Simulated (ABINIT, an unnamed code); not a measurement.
**Quasiparticle gap of K2NaInF6 (Fm-3m) in ABINIT**

Aim: the G0W0 gap of K2NaInF6 (Fm-3m) on PBEsol, step by step.

Program: ABINIT 10.8.3. Level of theory: PBEsol and many-body steps on it, plane waves. Results are calculated unless marked as measured.

## 1. The starting structure

The structure is cubic, space group Fm-3m (No. 225). Conventional cell: a = 8.732 Å, b = 8.732 Å, c = 8.732 Å, α = 90.00°, β = 90.00°, γ = 90.00°. Nearest to K lie 12 F at 3.09 Å. Na has 6 F at 2.27 Å nearest. Nearest to In lie 6 F at 2.10 Å. Nearest to F lie 1 In at 2.10 Å and 1 Na at 2.27 Å and 4 K at 3.09 Å. Farther neighbours and most contacts between anions are not listed.

The cell and positions are those that the Materials Project relaxed with its own functionals (PBE, PBE+U or r2SCAN), kept fixed.

## 2. Ground state

This step: ABINIT 10.8.3; DFT, PBEsol, plane waves, norm-conserving pseudopotentials.

The ground-state density comes first.

run.abi reads:

```
acell 3*1.0 Angstrom
rprim 
  0.000000000000 4.365792000000 4.365792000000
  4.365792000000 0.000000000000 4.365792000000
  4.365792000000 4.365792000000 0.000000000000
ntypat 4
znucl 19 11 49 9
natom 10
typat 1 1 2 3 4 4 4 4 4 4
xred 
  0.750000000000 0.750000000000 0.750000000000
  0.250000000000 0.250000000000 0.250000000000
  0.500000000000 0.500000000000 0.500000000000
  0.000000000000 0.000000000000 0.000000000000
  0.759484000000 0.240516000000 0.240516000000
  0.240516000000 0.240516000000 0.759484000000
  0.240516000000 0.759484000000 0.759484000000
  0.240516000000 0.759484000000 0.240516000000
  0.759484000000 0.240516000000 0.759484000000
  0.759484000000 0.759484000000 0.240516000000
pp_dirpath "pseudos"
pseudos "K.upf, Na.upf, In.upf, F.upf"
ecut 38
ngkpt 4 4 4
nshiftk 1
shiftk 0 0 0
kptopt 1
chksymbreak 0
nband 54
occopt 1
tolvrs 1e-10
nstep 60
prtwf 0
optforces 0
optstress 0
indata_prefix "in"
outdata_prefix "out"
tmpdata_prefix "tmp"
```

The run is started by

```console
$ OMP_NUM_THREADS=1 mpirun -n 8 abinit run.abi > log
```

Numbers of over 12 decimals in the logs are rounded to 6 here.

What it wrote:

```text
.Version 10.8.3 of ABINIT. v10.8.2 released Aug 2026.

 Symmetries : space group Fm -3 m (#225); Bravais cF (face-center cubic)
================================================================================
 Values of the parameters that define the memory need of the present run
     intxc =       0    ionmov =       0      iscf =       7    lmnmax =       6
     lnmax =       6     mgfft =      72  mpssoang =       3    mqgrid =    3001
     natom =      10  nloc_mem =       1    nspden =       1   nspinor =       1
    nsppol =       1      nsym =      48    n1xccc =    2501    ntypat =       4
    occopt =       1   xclevel =       2
-    mband =          54        mffmem =           1         mkmem =           1
       mpw =       12569          nfft =      373248          nkpt =           8
================================================================================
  Rough estimation (10% accuracy) of disk space for files :
================================================================================

--------------------------------------------------------------------------------
------------- Echo of variables that govern the present computation ------------
--------------------------------------------------------------------------------
 -outvars: echo values of preprocessed input variables --------
            acell      1.8897261259E+00  1.8897261259E+00  1.8897261259E+00 Bohr

      chksymbreak           0
             ecut      3.80000000E+01 Hartree
-          fftalg         312

              ixc     -116133
              kpt      0.00000000E+00  0.00000000E+00  0.00000000E+00
                       2.50000000E-01  0.00000000E+00  0.00000000E+00
                       5.00000000E-01  0.00000000E+00  0.00000000E+00
                       2.50000000E-01  2.50000000E-01  0.00000000E+00
                       5.00000000E-01  2.50000000E-01  0.00000000E+00
                      -2.50000000E-01  2.50000000E-01  0.00000000E+00
                       5.00000000E-01  5.00000000E-01  0.00000000E+00
                      -2.50000000E-01  5.00000000E-01  2.50000000E-01
         kptrlatt        4    0    0      0    4    0      0    0    4
          kptrlen      4.66699029E+01
P           mkmem           1
            natom          10
            nband          54
            ngfft          72      72      72
             nkpt           8
            nstep          60
             nsym          48
           ntypat           4
              occ      2.000000  2.000000  2.000000  2.000000  2.000000  2.000000
                       2.000000  2.000000  2.000000  2.000000  2.000000  2.000000
                       2.000000  2.000000  2.000000  2.000000  2.000000  2.000000
                       2.000000  2.000000  2.000000  2.000000  2.000000  2.000000
                       2.000000  2.000000  2.000000  2.000000  2.000000  2.000000
                       2.000000  2.000000  2.000000  2.000000  2.000000  2.000000
                       2.000000  2.000000  2.000000  2.000000  2.000000  2.000000
                       2.000000  2.000000  2.000000  0.000000  0.000000  0.000000
                       0.000000  0.000000  0.000000  0.000000  0.000000  0.000000
        optforces           0
        optstress           0
            prtwf           0
            rprim      0.0000000000E+00  4.3657920000E+00  4.3657920000E+00
                       4.3657920000E+00  0.0000000000E+00  4.3657920000E+00
                       4.3657920000E+00  4.3657920000E+00  0.0000000000E+00
          spgroup         225

           tolvrs      1.00000000E-10

             xred      7.5000000000E-01  7.5000000000E-01  7.5000000000E-01
                       2.5000000000E-01  2.5000000000E-01  2.5000000000E-01
[...]
znucl       19.00000   11.00000   49.00000    9.00000

================================================================================

 chkinp: Checking input parameters for consistency.

================================================================================
== DATASET  1 ==================================================================
-   mpi_nproc: 8, omp_nthreads: 1 (-1 if OMP is not activated)

--- !DatasetInfo
iteration_state: {dtset: 1, }
dimensions: {natom: 10, nkpt: 8, mband: 54, nsppol: 1, nspinor: 1, nspden: 1, mpw: 12569, }
cutoff_energies: {ecut:  38.0, pawecutdg:  -1.0, }
electrons: {nelect:   9.00000000E+01, charge:   0.00000000E+00, occopt:   1.00000000E+00, tsmear:   1.00000000E-02, }

 Real(R)+Recip(G) space primitive vectors, cartesian coordinates (Bohr,Bohr^-1):
 R(1)=  0.0000000  8.2501512  8.2501512  G(1)= -0.0606049  0.0606049  0.0606049
 R(2)=  8.2501512  0.0000000  8.2501512  G(2)=  0.0606049 -0.0606049  0.0606049
 R(3)=  8.2501512  8.2501512  0.0000000  G(3)=  0.0606049  0.0606049 -0.0606049
 Unit cell volume ucvol=  1.1230930E+03 bohr^3
 Angles (23,13,12)=  6.00000000E+01  6.00000000E+01  6.00000000E+01 degrees

 getcut: wavevector=  0.0000  0.0000  0.0000  ngfft=  72  72  72
         ecut(hartree)=     38.000   => boxcut(ratio)=   2.22382

 getcut : COMMENT -
  Note that boxcut > 2.2 ; recall that boxcut=Gcut(box)/Gcut(sphere) = 2
  is sufficient for exact treatment of convolution.
  Such a large boxcut is a waste : you could raise ecut
  e.g. ecut=   46.980858 Hartrees makes boxcut=2

[...]
8.02640095E+03                                ecore*ucvol(ha*bohr**3)
--------------------------------------------------------------------------------

_setup2: Arith. and geom. avg. npw (full set) are   12563.109   12563.104

================================================================================

--- !BeginCycle
iteration_state: {dtset: 1, }
solver: {iscf: 7, nstep: 60, nline: 4, wfoptalg: 0, }
tolerances: {tolvrs: 1.00E-10, }

     iter   Etot(hartree)      deltaE(h)  residm     vres2
 ETOT  1  -451.74670566206    -4.517E+02 2.495E-01 2.331E+03
 ETOT  2  -452.42116064089    -6.745E-01 6.582E-03 1.412E+03
 ETOT  3  -452.73907047241    -3.179E-01 5.046E-03 1.336E+02
 ETOT  4  -452.75102724472    -1.196E-02 1.546E-03 1.473E+01
 ETOT  5  -452.75162429346    -5.970E-04 6.518E-04 7.609E-01
 ETOT  6  -452.75164676142    -2.247E-05 2.874E-04 1.944E-01
 ETOT  7  -452.75165286157    -6.100E-06 2.705E-04 2.138E-02
 ETOT  8  -452.75165385134    -9.898E-07 1.873E-04 1.624E-03
 ETOT  9  -452.75165395435    -1.030E-07 2.535E-04 1.270E-04
 ETOT 10  -452.75165396593    -1.158E-08 1.162E-04 4.528E-06
 ETOT 11  -452.75165396623    -2.940E-10 2.343E-04 3.384E-07
 ETOT 12  -452.75165396628    -5.008E-11 6.911E-05 3.498E-08
 ETOT 13  -452.75165396629    -1.683E-11 1.924E-04 2.469E-09
 ETOT 14  -452.75165396630    -1.074E-11 6.715E-05 7.532E-10
 ETOT 15  -452.75165396627     3.104E-11 1.591E-04 3.224E-12

 At SCF step   15       vres2   =  3.22E-12 < tolvrs=  1.00E-10 =>converged.

--- !ResultsGS
iteration_state: {dtset: 1, }
comment   : Summary of ground state results
lattice_vectors:
- [  0.0000000,   8.2501512,   8.2501512, ]
- [  8.2501512,   0.0000000,   8.2501512, ]
- [  8.2501512,   8.2501512,   0.0000000, ]
lattice_lengths: [  11.66748,   11.66748,   11.66748, ]
lattice_angles: [ 60.000,  60.000,  60.000, ] # degrees, (23, 13, 12)
lattice_volume:   1.1230930E+03
convergence: {deltae:  3.104E-11, res2:  3.224E-12, residm:  1.591E-04, diffor:  0.000E+00, }
etotal    :  -4.52751654E+02
entropy   :   0.00000000E+00
fermie    :  -2.54798510E-02
cartesian_stress_tensor: null
pressure_GPa: null
xred      :
- [  7.5000E-01,   7.5000E-01,   7.5000E-01,  K]
- [  2.5000E-01,   2.5000E-01,   2.5000E-01,  K]
- [  5.0000E-01,   5.0000E-01,   5.0000E-01, Na]
- [  0.0000E+00,   0.0000E+00,   0.0000E+00, In]
- [  7.5948E-01,   2.4052E-01,   2.4052E-01,  F]
- [  2.4052E-01,   2.4052E-01,   7.5948E-01,  F]
- [  2.4052E-01,   7.5948E-01,   7.5948E-01,  F]
- [  2.4052E-01,   7.5948E-01,   2.4052E-01,  F]
- [  7.5948E-01,   2.4052E-01,   7.5948E-01,  F]
- [  7.5948E-01,   7.5948E-01,   2.4052E-01,  F]
cartesian_forces: null
force_length_stats: {min: null, max: null, mean: null, }

 Integrated electronic density in atomic spheres:
 ------------------------------------------------
 Atom  Sphere_radius  Integrated_density
[...]
================================================================================

 ----iterations are completed or convergence reached----

 Mean square residual over all n,k,spin=   10.390E-07; max=  15.912E-05
 reduced coordinates (array xred) for   10 atoms
[...]
0.240516000000      0.240516000000      0.759484000000
       0.240516000000      0.759484000000      0.759484000000
       0.240516000000      0.759484000000      0.240516000000
       0.759484000000      0.240516000000      0.759484000000
       0.759484000000      0.759484000000      0.240516000000
 rms dE/dt=  0.0000E+00; max dE/dt=  0.0000E+00; dE/dt below (all hartree)
    1       0.000000000000      0.000000000000      0.000000000000
    2       0.000000000000      0.000000000000      0.000000000000
    3       0.000000000000      0.000000000000      0.000000000000
    4       0.000000000000      0.000000000000      0.000000000000
    5       0.000000000000      0.000000000000      0.000000000000
    6       0.000000000000      0.000000000000      0.000000000000
    7       0.000000000000      0.000000000000      0.000000000000
    8       0.000000000000      0.000000000000      0.000000000000
    9       0.000000000000      0.000000000000      0.000000000000
   10       0.000000000000      0.000000000000      0.000000000000

 cartesian coordinates (angstrom) at end:
[...]
6      4.365792     4.365792     2.100086
    7      6.631498     4.365792     4.365792
    8      4.365792     2.100086     4.365792
    9      4.365792     6.631498     4.365792
   10      4.365792     4.365792     6.631498
 length scales=  1.889726125908  1.889726125908  1.889726125908 bohr
              =  1.000000000000  1.000000000000  1.000000000000 angstroms
 prteigrs : about to open file out_EIG
 Fermi (or HOMO) energy (hartree) =  -0.02548   Average Vxc (hartree)=  -0.33032
 Eigenvalues (hartree) for nkpt=   8  k points:
 kpt#   1, nband= 54, wtk=  0.01563, kpt=  0.0000  0.0000  0.0000 (reduced coord)
  -4.11188   -2.58846   -2.58846   -2.58846   -1.72836   -0.98326   -0.98272   -0.74258
  -0.73553   -0.73553   -0.73553   -0.73139   -0.73139   -0.69809   -0.69809   -0.69809
  -0.41154   -0.41154   -0.41154   -0.40732   -0.40732   -0.37952   -0.37952   -0.37952
  -0.37783   -0.37783   -0.37783   -0.16855   -0.10028   -0.10028   -0.10028   -0.06496
  -0.06496   -0.06496   -0.04155   -0.04155   -0.04155   -0.03860   -0.03860   -0.03860
  -0.03264   -0.03264   -0.02548   -0.02548   -0.02548    0.16313    0.31889    0.31889
   0.31889    0.31905    0.32951    0.32951    0.40280    0.40345
 prteigrs : prtvol=0 or 1, do not print more k-points.

--- !EnergyTerms
iteration_state     : {dtset: 1, }
comment             : Components of total free energy in Hartree
kinetic             :  2.13037914565908E+02
hartree             :  1.65763558259430E+02
xc                  : -7.99894053796347E+01
Ewald energy        : -2.40079372874561E+02
psp_core            :  7.14669307334119E+00
local_psp           : -4.79494467598072E+02
non_local_psp       : -3.91365740126831E+01
total_energy        : -4.52751653966272E+02
total_energy_eV     : -1.23200001295830E+04
band_energy         : -5.49609497019939E+01

== END DATASET(S) ==============================================================
================================================================================

 -outvars: echo values of variables after computation  --------
           etotal     -4.5275165397E+02
            nband          54
             nkpt           8
          spgroup         225
 [... the other variables as echoed above ...]

 Calculation completed.
```

The job ended after 1.7 min (8 MPI ranks of Intel Xeon Platinum 8259CL at 2.50GHz (Skylake/Cascade Lake), shared host; peak memory 1.5 GiB; 14 min of CPU time).

This step gave:

| Item | Value |
| --- | --- |
| total energy | -12320.0001 eV |
| gap | 5.132 eV |
| k of the valence top | 0, 0, 0 |
| k of the conduction bottom | 0, 0, 0 |
| least direct gap | 5.132 eV |

The gap is direct, at Γ.

[end of part 1 of 3]

[Paths, hosts, dates, memory and timing lines, banners, echoed tables and standing remarks are left out of the program output.]

[Logs are printed without paths, hosts, clocks, repeated set-up lines and the standing remarks that a program may print on its own settings, such as how far it seeks lower states.]

[Runs of the session that timed out or met a known fault of the program may be left out.]

[Hosts, paths, dates, database ids (printed as entryN), source tags and the programs' standing remarks are cut or masked in the printed files.]

[G0W0 gaps are taken among the corrected bands and points alone; a level outside them can change the order at an edge.]

[Where the unnamed code stands beside ABINIT at settings called matched, ABINIT's density can come from a denser mesh and the files from another edition; pairs whose starting gaps differed by over 0.03 eV were left out, so agreement reads better than it is.]
